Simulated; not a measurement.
## CrO2: which magnetic order is lowest

Does CrO2 prefer parallel or opposed moments?

Calculated with an electronic-structure code; PBEsol with U = 3.5 eV on Cr d; plane-wave spin-polarised DFT, collinear, default PAW files, self-consistent single point.

### 1. The starting structure

The structure is tetragonal, space group P4_2/mnm (No. 136). The conventional cell has a = 4.421 Å, b = 4.421 Å, c = 2.917 Å, α = 90.00°, β = 90.00°, γ = 90.00°. Nearest to Cr lie 6 O at 1.88 to 1.92 Å. Nearest to O lie 3 Cr at 1.88 to 1.92 Å. Farther neighbours and most contacts between anions are not listed.

Coordinates:

```cif
data_structure
_symmetry_space_group_name_H-M 'P4_2/mnm'
_symmetry_Int_Tables_number 136
_cell_length_a 4.4210
_cell_length_b 4.4210
_cell_length_c 2.9170
_cell_angle_alpha 90.000
_cell_angle_beta 90.000
_cell_angle_gamma 90.000
_cell_volume 57.01
loop_
_atom_site_label
_atom_site_type_symbol
_atom_site_symmetry_multiplicity
_atom_site_Wyckoff_symbol
_atom_site_fract_x
_atom_site_fract_y
_atom_site_fract_z
_atom_site_occupancy
Cr1 Cr 2 a 0.00000 0.00000 0.00000 1
O1 O 4 f 0.30100 0.30100 0.00000 1
```

### 2. Order 1, typed as ferro ++

A self-consistent run from these starting moments shows which magnetic state they lead to.

All moments start parallel, the simplest order.

input.yaml

```yaml
crystal:
  lattice:
    - [4.421, 0.0, 0.0]
    - [0.0, 4.421, 0.0]
    - [0.0, 0.0, 2.917]
  atoms:
    - { symbol: Cr, position: [0.0, 0.0, 0.0], spin: 3.0 }
    - { symbol: Cr, position: [0.5, 0.5, 0.5], spin: 3.0 }
    - { symbol: O, position: [0.301, 0.301, 0.0] }
    - { symbol: O, position: [0.199, 0.801, 0.5] }
    - { symbol: O, position: [0.699, 0.699, 0.0] }
    - { symbol: O, position: [0.801, 0.199, 0.5] }
magnetization:
  spin_polarized: true
kpoints:
  mp_grid: { grid: [8, 8, 10] }
hamiltonian:
  xc: pbesol
  hubbard: { sites: [{ species: Cr, l: d, u_eff: 3.5 }] }
scf:
  occupations: { method: fermi_dirac, width: 0.1 }
checkpoint:
  write: ground.run
  compress: false
  write_wavefunctions: false
  write_every: 100000
```

Launch:

```
dft run input.yaml --threads 4 --pin off --max-ram 15360MiB --backend cpu --events-out ev --progress --plain --runs-dir out
```

Numbers of over 12 decimals in the logs are rounded to 6 here.

The program printed:

```text
Cr: projections on atomic orbitals take those of the free atom [Ne] 3s2 3p6 3d5 4s1, of charge +0.00 (hamiltonian.pseudopotentials.projection_atoms); the dataset's partial waves leave at most 7.0e-7 of an orbital's norm unspanned inside its sphere
O: projections on atomic orbitals take those of the free atom [He] 2s2 2p4, of charge +0.00 (hamiltonian.pseudopotentials.projection_atoms); the dataset's partial waves leave at most 1.9e-8 of an orbital's norm unspanned inside its sphere
Engine: dft, aarch64-unknown-linux-gnu
Pseudopotentials: kind: paw
Pseudopotential: Cr, paw, valence charge 14, recommended cutoff 420 eV (normal), Cr.paw
Pseudopotential: O, paw, valence charge 6, recommended cutoff 420 eV (normal), O.paw
Functional definition: PBEsol
  exchange = pbesol_x
  correlation = pbesol_c
Crystal: 6 atoms, lattice volume = 57.013 Å³
Basis set: ecut = 420 eV, 1121 PW (Γ)
Bands: 35, of which v1, the nominal top of the filled ones, is band 26 counted from 1 (25 counted from 0)
Symmetry: 16 space group operations
Space group: P42/mnm (ITA 136), of the structure as read, at distance tolerance 3.8e-5 Å
Magnetic group: BNS 136.495 (UNI 1155), of the structure as read, at distance tolerance 3.8e-5 Å
k-points: 90 of 640
Non-local potential: Cr, projectors of the file, l = 0: 3, l = 1: 2, l = 2: 3, l = 3: 1
Non-local potential: O, projectors of the file, l = 0: 2, l = 1: 2, l = 2: 1
PAW form: soft (Blöchl's): semilocal exchange-correlation on the pseudo side does not see the compensation charge
PAW frozen core: Cr, regenerated for the run's functional, and the local potential with it (the file was generated under x = pbe(κ = 0.804, μ = 0.219515), c = pbe(β = 0.066725))
PAW frozen core: O, regenerated for the run's functional, and the local potential with it (the file was generated under x = pbe(κ = 0.804, μ = 0.219515), c = pbe(β = 0.066725))
PAW one-centre angular grid: Cr, 590 points (default); XC on 64 Gauss nodes
PAW one-centre angular grid: O, 110 points (default); XC on 64 Gauss nodes
Initial density: superposition of atomic densities (chi_scale 0.1, normalization cell, long waves kept (reshape's long-wave potential 0.00 eV rms))
Starting moments: Σ|m| = 6 μB on 2 of 6 sites
Initial wavefunctions: pseudopotential atomic-orbital guess
Functional: x = pbesol(κ = 0.804, μ = 0.123457), c = pbesol(β = 0.046)
SCF iter   1: F=—  HF=-8935.645497 eV  |F-HF|=—  |Δ(HF+E_count)|=         —  Δρ=8.11e-2 (↑8.11e-2 ↓5.79e-2)  dr2=3.75e0  dr2_m=1.66e0  M=4.000 μB ∫|m|=5.738 μB  β_m=0.30  ethr=3.10e-3  ⟨swp⟩=5.2  Hψ=20545  notcnv=0
preconditioner: auto → Kerker (q_TF=auto, 2.687 Å⁻¹)  [metal: Δε(μ)=0.013 eV  Ē_g=11.451 eV  σ=0.100 eV  W_gap=0.03  n_scr=18 (ndim 8)  ℏωp=29.5 eV  f_vac=0.000  D(μ)=1.56/eV (n_scr^D=10)]
spin=Collinear: Kerker preconditioning applied to the charge; magnetization (m = ρ↑ − ρ↓) channel mixes plain (no charge-response kernel on spin).
SCF iter   2: F=—  HF=-8936.355133 eV  |F-HF|=—  |Δ(HF+E_count)|=   7.10e-1  Δρ=4.60e-2 (↑4.60e-2 ↓3.90e-2)  dr2=5.61e-1  dr2_m=7.21e-1  M=4.000 μB ∫|m|=6.001 μB  β_m=0.30  ethr=3.10e-3  ⟨swp⟩=2.4  Hψ=10929  notcnv=0  defer=111
SCF iter   3: F=—  HF=-8936.888408 eV  |F-HF|=—  |Δ(HF+E_count)|=   5.33e-1  Δρ=3.19e-2 (↑3.19e-2 ↓2.76e-2)  dr2=1.80e-1  dr2_m=3.68e-1  M=4.000 μB ∫|m|=6.060 μB  β_m=0.30  ethr=1.08e-3  ⟨swp⟩=2.0  Hψ=7895  notcnv=0  defer=111
SCF iter   4: F=—  HF=-8937.155720 eV  |F-HF|=—  |Δ(HF+E_count)|=   2.67e-1  Δρ=1.95e-2 (↑1.93e-2 ↓1.95e-2)  dr2=1.15e-2  dr2_m=1.92e-1  M=4.000 μB ∫|m|=6.081 μB  β_m=0.30  ethr=3.47e-4  ⟨swp⟩=2.7  Hψ=12588  notcnv=0  defer=116
SCF iter   5: F=—  HF=-8937.309905 eV  |F-HF|=—  |Δ(HF+E_count)|=   1.54e-1  Δρ=1.47e-2 (↑1.47e-2 ↓1.44e-2)  dr2=4.84e-3  dr2_m=1.09e-1  M=4.000 μB ∫|m|=6.057 μB  β_m=0.30  ethr=2.22e-5  ⟨swp⟩=2.3  Hψ=11134  notcnv=0  defer=116
SCF iter   6: F=—  HF=-8937.401617 eV  |F-HF|=—  |Δ(HF+E_count)|=   9.17e-2  Δρ=1.13e-2 (↑1.01e-2 ↓1.13e-2)  dr2=1.60e-2  dr2_m=5.66e-2  M=4.000 μB ∫|m|=6.084 μB  β_m=1.00  ethr=9.31e-6  ⟨swp⟩=2.0  Hψ=11928  notcnv=0  defer=116
SCF iter   7: F=—  HF=-8937.465970 eV  |F-HF|=—  |Δ(HF+E_count)|=   6.44e-2  Δρ=2.87e-3 (↑2.87e-3 ↓1.67e-3)  dr2=5.60e-3  dr2_m=1.16e-3  M=4.000 μB ∫|m|=6.084 μB  β_m=0.30  ethr=9.31e-6  ⟨swp⟩=2.0  Hψ=12436  notcnv=0  defer=117
SCF iter   8: F=—  HF=-8937.486714 eV  |F-HF|=—  |Δ(HF+E_count)|=   2.07e-2  Δρ=2.36e-3 (↑2.36e-3 ↓1.03e-3)  dr2=1.81e-3  dr2_m=1.21e-3  M=4.000 μB ∫|m|=6.067 μB  β_m=0.30  ethr=9.31e-6  ⟨swp⟩=2.4  Hψ=10132  notcnv=0  defer=109
Mixer restart at iter 8: flushing history
spin-set hold released at iteration 8 (site moments contracting): the magnetisation degrees of freedom join the quasi-Newton model from the next iteration; the mixer history was flushed
SCF iter   9: F=—  HF=-8937.499321 eV  |F-HF|=—  |Δ(HF+E_count)|=   1.26e-2  Δρ=1.99e-3 (↑1.99e-3 ↓9.65e-4)  dr2=5.06e-4  dr2_m=1.10e-3  M=4.000 μB ∫|m|=6.056 μB  β_m=0.65  ethr=3.48e-6  ⟨swp⟩=2.3  Hψ=9099  notcnv=0  defer=109
SCF iter  10: F=—  HF=-8937.518729 eV  |F-HF|=—  |Δ(HF+E_count)|=   1.94e-2  Δρ=2.58e-3 (↑2.58e-3 ↓2.80e-4)  dr2=3.27e-3  dr2_m=9.47e-4  M=4.000 μB ∫|m|=5.988 μB  β_m=0.63  ethr=9.73e-7  ⟨swp⟩=2.0  Hψ=10968  notcnv=0  defer=109
SCF iter  11: F=—  HF=-8937.518677 eV  |F-HF|=—  |Δ(HF+E_count)|=   5.15e-5  Δρ=8.24e-4 (↑5.87e-4 ↓8.24e-4)  dr2=1.19e-4  dr2_m=2.15e-4  M=4.000 μB ∫|m|=5.988 μB  β_m=0.82  ethr=9.73e-7  ⟨swp⟩=2.1  Hψ=11035  notcnv=0  defer=110
SCF iter  12: F=—  HF=-8937.518840 eV  |F-HF|=—  |Δ(HF+E_count)|=   1.63e-4  Δρ=1.87e-4 (↑1.87e-4 ↓1.70e-4)  dr2=1.67e-6  dr2_m=1.53e-5  M=4.000 μB ∫|m|=5.971 μB  β_m=0.91  ethr=2.28e-7  ⟨swp⟩=2.5  Hψ=10640  notcnv=0  defer=111
SCF iter  13: F=—  HF=-8937.518856 eV  |F-HF|=—  |Δ(HF+E_count)|=   1.66e-5  Δρ=1.13e-4 (↑1.13e-4 ↓3.29e-5)  dr2=4.50e-6  dr2_m=2.39e-6  M=4.000 μB ∫|m|=5.964 μB  β_m=0.95  ethr=3.21e-9  ⟨swp⟩=2.0  Hψ=11102  notcnv=0  defer=111
SCF iter  14: F=—  HF=-8937.518858 eV  |F-HF|=—  |Δ(HF+E_count)|=   1.84e-6  Δρ=4.08e-5 (↑4.08e-5 ↓1.72e-5)  dr2=1.47e-6  dr2_m=1.37e-7  M=4.000 μB ∫|m|=5.963 μB  β_m=0.98  ethr=3.21e-9  ⟨swp⟩=2.0  Hψ=10444  notcnv=0  defer=111
iter 15 met the thresholds in force, and the SCF goes on: an eigenvalue changes by 0.91 meV, over its tolerance of 0.50 meV (output.eigenvalues, Limitations)
SCF iter  15: F=-8937.518858 eV  HF=-8937.518858 eV  |F-HF|=4.55e-8  |Δ(HF+E_count)|=   1.42e-9  Δρ=7.03e-6 (↑7.03e-6 ↓3.00e-6)  dr2=5.16e-8  dr2_m=4.42e-9  M=4.000 μB ∫|m|=5.962 μB  β_m=0.99  ethr=1.92e-10  ⟨swp⟩=1.3  Hψ=14623  notcnv=0
SCF iter  16: F=-8937.518858 eV  HF=-8937.518858 eV  |F-HF|=1.88e-8  |Δ(HF+E_count)|=   6.83e-9  Δρ=4.99e-6 (↑4.99e-6 ↓1.95e-6)  dr2=2.27e-8  dr2_m=1.39e-9  M=4.000 μB ∫|m|=5.962 μB  ethr=9.92e-11  ⟨swp⟩=1.0  Hψ=17681  notcnv=0
SCF 1 converged in 16 iterations: F = -8937.518858 eV  dr2 = 2.27e-8
  greatest PAW one-centre occupation: 1.000 electrons in one spin orbital (limit 2), on the Cr atom at site 0 (counted from 0), in its partial waves of l = 0
SCF converged after 16 iterations
an eigenvalue changed by more than its tolerance at an iteration that met the thresholds in force, so the SCF went on 1 time: the last check found none over its tolerance
Magnetization: 4.0000 μB (28.0000 up, 24.0000 down)
Absolute magnetization: 5.9623 μB (∫|ρ↑−ρ↓|, with the PAW one-centre terms)
Spin contamination: 0.4680 ħ² per cell (⟨S²⟩ above its minimum at these occupations)
Per-site moments (μB) at R_I (Å): [(1.976109, 0.776294), (1.976109, 0.776294), (-0.221030, 0.776294), (-0.221030, 0.776294), (-0.221030, 0.776294), (-0.221030, 0.776294)]
Free energy (F): -8937.518858 eV
Harris-Foulkes:  -8937.518858 eV  (|F-HF|=1.88e-8)
Internal energy: -8937.481770 eV  (E = F + TS)
E sigma→0 (E₀):  -8937.500314 eV
Entropy (-TS):   -0.037088 eV (-6.181 meV/atom)
Fermi energy:    10.263706 eV
--- Per-component energies (eV) ---
  E_band       = -510.932703
  E_kinetic    = 1374.894802
  E_local      = -4407.407960  (includes V_loc(G=0)·N_el)
  E_nonlocal   = 350.457906
  E_hartree    = 1755.037761
  E_xc         = -565.646105
  E_vxc        = -725.205937  (∫ρ·V_xc dr)
  E_hubbard    = 5.399049  (on-site DFT+U / exact-exchange correction)
  E_vhub       = -4.223533  (the Hubbard potential's part of the band-sum identity)
  E_paw        = -2938.546840  (= ΣΔE_a)
  E_vpaw       = -609.528426  (= ΣTr[D̂ρ^β])
  E_aug_tail   = 0.010918  (compensation charges beyond the density's cutoff)
  E_ewald      = -4512.142452
  E_core_change = 0.461151  (= ΣΔE_core)
  E_smearing   = -0.037088  (= −TS)
  E_closure    = 0.000000  (closes the sum)
  Σ components = -8937.518858   (vs F -8937.518858, Δ=0.00e0)
Occupation matrices written to <dir>
```

It took 7.9 s on 4 threads of Arm Neoverse V2, shared host; peak memory 0.61 GiB; 28 s of CPU time.

The column dr2 measures how far the density is from self-consistency, as an energy; F and HF (Harris–Foulkes) agree once it is small.

Site moment by atom:

```tsv
atom	site moment (μB)
Cr1	1.98
Cr2	1.98
O3	-0.22
O4	-0.22
O5	-0.22
O6	-0.22
```

The run ends ferromagnetic, with moments up to 1.98 μB.

### 3. Run 2 (antiferro +−)

Opposed moments come next; the k mesh has the same density, so that energies compare.

To compare like with like, the orbital state of the lowest run so far is carried over.

input.yaml

```yaml
crystal:
  lattice:
    - [4.421, 0.0, 0.0]
    - [0.0, 4.421, 0.0]
    - [0.0, 0.0, 2.917]
  atoms:
    - { symbol: Cr, position: [0.0, 0.0, 0.0], spin: 3.0 }
    - { symbol: Cr, position: [0.5, 0.5, 0.5], spin: -3.0 }
    - { symbol: O, position: [0.301, 0.301, 0.0] }
    - { symbol: O, position: [0.199, 0.801, 0.5] }
    - { symbol: O, position: [0.699, 0.699, 0.0] }
    - { symbol: O, position: [0.801, 0.199, 0.5] }
magnetization:
  spin_polarized: true
kpoints:
  mp_grid: { grid: [8, 8, 10] }
hamiltonian:
  xc: pbesol
  hubbard:
    occupation_matrices:
      a0_more:
        matrix:
          - [0.8132, 0.0, 0.0, 0.0, 0.252]
          - [0.0, 0.6378, 0.2378, 0.0, 0.0]
          - [0.0, 0.2378, 0.6378, 0.0, 0.0]
          - [0.0, 0.0, 0.0, 0.6882, 0.0]
          - [0.252, 0.0, 0.0, 0.0, 0.5948]
      a0_less:
        matrix:
          - [0.1477, 0.0, 0.0, 0.0, -0.0923]
          - [0.0, 0.2039, -0.0827, 0.0, 0.0]
          - [0.0, -0.0827, 0.2039, 0.0, 0.0]
          - [0.0, 0.0, 0.0, 0.1331, 0.0]
          - [-0.0923, 0.0, 0.0, 0.0, 0.2316]
      a1_more:
        matrix:
          - [0.8132, 0.0, 0.0, 0.0, -0.252]
          - [0.0, 0.6378, -0.2378, 0.0, 0.0]
          - [0.0, -0.2378, 0.6378, 0.0, 0.0]
          - [0.0, 0.0, 0.0, 0.6882, 0.0]
          - [-0.252, 0.0, 0.0, 0.0, 0.5948]
      a1_less:
        matrix:
          - [0.1477, 0.0, 0.0, 0.0, 0.0923]
          - [0.0, 0.2039, 0.0827, 0.0, 0.0]
          - [0.0, 0.0827, 0.2039, 0.0, 0.0]
          - [0.0, 0.0, 0.0, 0.1331, 0.0]
          - [0.0923, 0.0, 0.0, 0.0, 0.2316]
    sites:
      - { site: 0, l: d, u_eff: 3.5, starting_ns: [{ spin: up, occupation_matrix: a0_more }, { spin: down, occupation_matrix: a0_less }] }
      - { site: 1, l: d, u_eff: 3.5, starting_ns: [{ spin: up, occupation_matrix: a1_less }, { spin: down, occupation_matrix: a1_more }] }
scf:
  occupations: { method: fermi_dirac, width: 0.1 }
  lower_state_search: "off"
checkpoint:
  write: ground.run
  compress: false
  write_wavefunctions: false
  write_every: 100000
```

The program printed:

```text
[...]
Crystal: 6 atoms, lattice volume = 57.013 Å³
Basis set: ecut = 420 eV, 1121 PW (Γ)
Bands: 35, of which v1, the nominal top of the filled ones, is band 26 counted from 1 (25 counted from 0)
Symmetry: 8 space group operations
[...]
k-points: 126 of 640
[...]
Starting moments: Σ|m| = 6 μB on 2 of 6 sites
Starting magnetic order: altermagnet, d-wave, planar spin-momentum locking; spin-degenerate planes through Γ normal to [0 1 0], [1 0 0] of the run's lattice
[...]
SCF iter   1: F=—  HF=-8936.471076 eV  |F-HF|=—  |Δ(HF+E_count)|=         —  Δρ=8.15e-2 (↑8.15e-2 ↓8.15e-2)  dr2=5.98e0  dr2_m=2.00e0  M=0.000 μB ∫|m|=4.758 μB  β_m=0.30  ethr=3.10e-3  ⟨swp⟩=4.6  Hψ=28436  notcnv=0  defer=127
[...]
SCF iter  17: F=-8936.958789 eV  HF=-8936.958789 eV  |F-HF|=2.97e-9  |Δ(HF+E_count)|=   4.07e-9  Δρ=2.83e-6 (↑2.52e-6 ↓2.83e-6)  dr2=4.15e-9  dr2_m=2.67e-9  M=0.000 μB ∫|m|=4.519 μB  ethr=1.92e-10  ⟨swp⟩=2.0  Hψ=15756  notcnv=0
SCF 1 converged in 17 iterations: F = -8936.958789 eV  dr2 = 4.15e-9
[...]
SCF converged after 17 iterations
Magnetization: 0.0000 μB (26.0000 up, 26.0000 down)
Absolute magnetization: 4.5230 μB (∫|ρ↑−ρ↓|, with the PAW one-centre terms)
[...]
Per-site moments (μB) at R_I (Å): [(1.748761, 0.776294), (-1.748728, 0.776294), (0.010367, 0.776294), (-0.010375, 0.776294), (0.010367, 0.776294), (-0.010375, 0.776294)]
Free energy (F): -8936.958789 eV
[...]
Internal energy: -8936.900635 eV  (E = F + TS)
E sigma→0 (E₀):  -8936.929712 eV
Entropy (-TS):   -0.058153 eV (-9.692 meV/atom)
Fermi energy:    10.192660 eV
[...]
--- Specified on-site occupations, and those of the state reported ---
  electrons in the specified blocks: 8.5840 specified, 8.5275 found
  site 1 (l=d) ↓: largest change of an orbital's occupation 0.2026; electrons 3.3718 specified, 3.1874 found; spectral distance 0.2138
  site 0 (l=d) ↑: largest change of an orbital's occupation 0.2025; electrons 3.3718 specified, 3.1874 found; spectral distance 0.2137
[...]
Occupation matrices written to <dir>
```

Run time: 9.4 s. Hardware: 4 threads; peak memory 0.69 GiB.

Site moment by atom:

```tsv
atom	site moment (μB)
Cr1	1.75
Cr2	-1.75
O3	0.01
O4	-0.01
O5	0.01
O6	-0.01
```

The run ends antiferromagnetic, with moments up to 1.75 μB, 93.3 meV an atom above the first run in free energy.

### 4. Start 3: antiferro q=(0,1/2,0) +−+−

Wavevectors q are in fractions of the reciprocal vectors of the first cell as typed.

The shells start from the occupation matrices of the lowest run so far, in the hope that the orders share one orbital state.

This order needs a doubled cell of 12 atoms.

Edit input.yaml of step 3 so:

```diff
@@ -3,3 +3,3 @@
     - [4.421, 0.0, 0.0]
-    - [0.0, 4.421, 0.0]
+    - [0.0, 8.842, 0.0]
     - [0.0, 0.0, 2.917]
@@ -7,7 +7,13 @@
     - { symbol: Cr, position: [0.0, 0.0, 0.0], spin: 3.0 }
-    - { symbol: Cr, position: [0.5, 0.5, 0.5], spin: -3.0 }
-    - { symbol: O, position: [0.301, 0.301, 0.0] }
-    - { symbol: O, position: [0.199, 0.801, 0.5] }
-    - { symbol: O, position: [0.699, 0.699, 0.0] }
-    - { symbol: O, position: [0.801, 0.199, 0.5] }
+    - { symbol: Cr, position: [0.0, 0.5, 0.0], spin: -3.0 }
+    - { symbol: Cr, position: [0.5, 0.25, 0.5], spin: 3.0 }
+    - { symbol: Cr, position: [0.5, 0.75, 0.5], spin: -3.0 }
+    - { symbol: O, position: [0.301, 0.1505, 0.0] }
+    - { symbol: O, position: [0.301, 0.6505, 0.0] }
+    - { symbol: O, position: [0.199, 0.4005, 0.5] }
+    - { symbol: O, position: [0.199, 0.9005, 0.5] }
+    - { symbol: O, position: [0.699, 0.3495, 0.0] }
+    - { symbol: O, position: [0.699, 0.8495, 0.0] }
+    - { symbol: O, position: [0.801, 0.0995, 0.5] }
+    - { symbol: O, position: [0.801, 0.5995, 0.5] }
 magnetization:
@@ -15,3 +21,3 @@
 kpoints:
-  mp_grid: { grid: [8, 8, 10] }
+  mp_grid: { grid: [8, 4, 10] }
 hamiltonian:
@@ -50,3 +56,5 @@
       - { site: 0, l: d, u_eff: 3.5, starting_ns: [{ spin: up, occupation_matrix: a0_more }, { spin: down, occupation_matrix: a0_less }] }
-      - { site: 1, l: d, u_eff: 3.5, starting_ns: [{ spin: up, occupation_matrix: a1_less }, { spin: down, occupation_matrix: a1_more }] }
+      - { site: 1, l: d, u_eff: 3.5, starting_ns: [{ spin: up, occupation_matrix: a0_less }, { spin: down, occupation_matrix: a0_more }] }
+      - { site: 2, l: d, u_eff: 3.5, starting_ns: [{ spin: up, occupation_matrix: a1_more }, { spin: down, occupation_matrix: a1_less }] }
+      - { site: 3, l: d, u_eff: 3.5, starting_ns: [{ spin: up, occupation_matrix: a1_less }, { spin: down, occupation_matrix: a1_more }] }
 scf:
```

The program printed:

```text
[...]
Crystal: 12 atoms, lattice volume = 114.027 Å³
Basis set: ecut = 420 eV, 2223 PW (Γ)
Bands: 70, of which v1, the nominal top of the filled ones, is band 52 counted from 1 (51 counted from 0)
Symmetry: 4 space group operations
[...]
k-points: 90 of 320 (time reversal used)
[...]
Starting moments: Σ|m| = 12 μB on 4 of 12 sites
[...]
Free energy (F): -17874.499712 eV
[...]
Internal energy: -17874.420213 eV  (E = F + TS)
E sigma→0 (E₀):  -17874.459963 eV
Entropy (-TS):   -0.079499 eV (-6.625 meV/atom)
Fermi energy:    10.084697 eV
[...]
--- Specified on-site occupations, and those of the state reported ---
  electrons in the specified blocks: 17.1680 specified, 17.1637 found
[...]
Occupation matrices written to <dir>
[key lines of the parts left out:]
SCF converged after 15 iterations
Magnetization: 0.0000 μB (52.0000 up, 52.0000 down)
```

Wall time 25 s (4 threads); peak memory 1.2 GiB; 96 s of CPU time.

Site moment by atom:

```tsv
atom	site moment (μB)
Cr1	1.89
Cr2	-1.89
Cr3	1.89
Cr4	-1.89
O5	-0.24
O6	0.24
O7	0.04
O8	-0.04
O9	-0.04
O10	0.04
O11	-0.24
O12	0.24
```

The run ends antiferromagnetic, with moments up to 1.89 μB, 44.8 meV an atom above the first run in free energy.

### 5. Start 4: antiferro q=(0,0,1/2) +−+−

The density is converged from the given moments; the state reached depends on that start.

To compare like with like, the orbital state of the lowest run so far is carried over.

This order needs a doubled cell of 12 atoms.

This run holds the same structure in another cell (b 8.842 → 4.421 Å, c 2.917 → 5.834 Å).

input.yaml, the sections that differ from step 4:

```yaml
crystal:
  lattice:
    - [4.421, 0.0, 0.0]
    - [0.0, 4.421, 0.0]
    - [0.0, 0.0, 5.834]
  atoms:
    - { symbol: Cr, position: [0.0, 0.0, 0.0], spin: 3.0 }
    - { symbol: Cr, position: [0.0, 0.0, 0.5], spin: -3.0 }
    - { symbol: Cr, position: [0.5, 0.5, 0.25], spin: 3.0 }
    - { symbol: Cr, position: [0.5, 0.5, 0.75], spin: -3.0 }
    - { symbol: O, position: [0.301, 0.301, 0.0] }
    - { symbol: O, position: [0.301, 0.301, 0.5] }
    - { symbol: O, position: [0.199, 0.801, 0.25] }
    - { symbol: O, position: [0.199, 0.801, 0.75] }
    - { symbol: O, position: [0.699, 0.699, 0.0] }
    - { symbol: O, position: [0.699, 0.699, 0.5] }
    - { symbol: O, position: [0.801, 0.199, 0.25] }
    - { symbol: O, position: [0.801, 0.199, 0.75] }
kpoints:
  mp_grid: { grid: [8, 8, 5] }
# magnetization, hamiltonian, scf, checkpoint: as in step 4
```

The program printed:

```text
[...]
Crystal: 12 atoms, lattice volume = 114.027 Å³
Basis set: ecut = 420 eV, 2259 PW (Γ)
Bands: 70, of which v1, the nominal top of the filled ones, is band 52 counted from 1 (51 counted from 0)
Symmetry: 8 space group operations
[...]
k-points: 45 of 320 (time reversal used)
[...]
Starting moments: Σ|m| = 12 μB on 4 of 12 sites
[...]
Free energy (F): -17874.175568 eV
[...]
Internal energy: -17874.094896 eV  (E = F + TS)
E sigma→0 (E₀):  -17874.135232 eV
Entropy (-TS):   -0.080672 eV (-6.723 meV/atom)
Fermi energy:    10.070490 eV
[...]
--- Specified on-site occupations, and those of the state reported ---
  electrons in the specified blocks: 17.1680 specified, 17.0804 found
[...]
Occupation matrices written to <dir>
[key lines of the parts left out:]
SCF converged after 15 iterations
Magnetization: 0.0000 μB (52.0000 up, 52.0000 down)
```

Run time: 13 s. Hardware: 4 threads; peak memory 0.81 GiB; 50 s of CPU time.

The run ends antiferromagnetic, with moments up to 1.82 μB, 71.8 meV an atom above the first run in free energy.

[end of part 1 of 2]

[Logs and program files are shortened in this print: banners, set-up blocks, solver, clock and traceback lines can be left out without a mark of their own.]

[Logs are printed without paths, hosts, clocks, repeated set-up lines and the standing remarks that a program may print on its own settings, such as how far it seeks lower states.]

[Hosts, paths, dates, database ids (printed as entryN), source tags and the programs' standing remarks are cut or masked in the printed files.]

[Where a cell is said to come from a database of computed structures, the database is the Materials Project.]
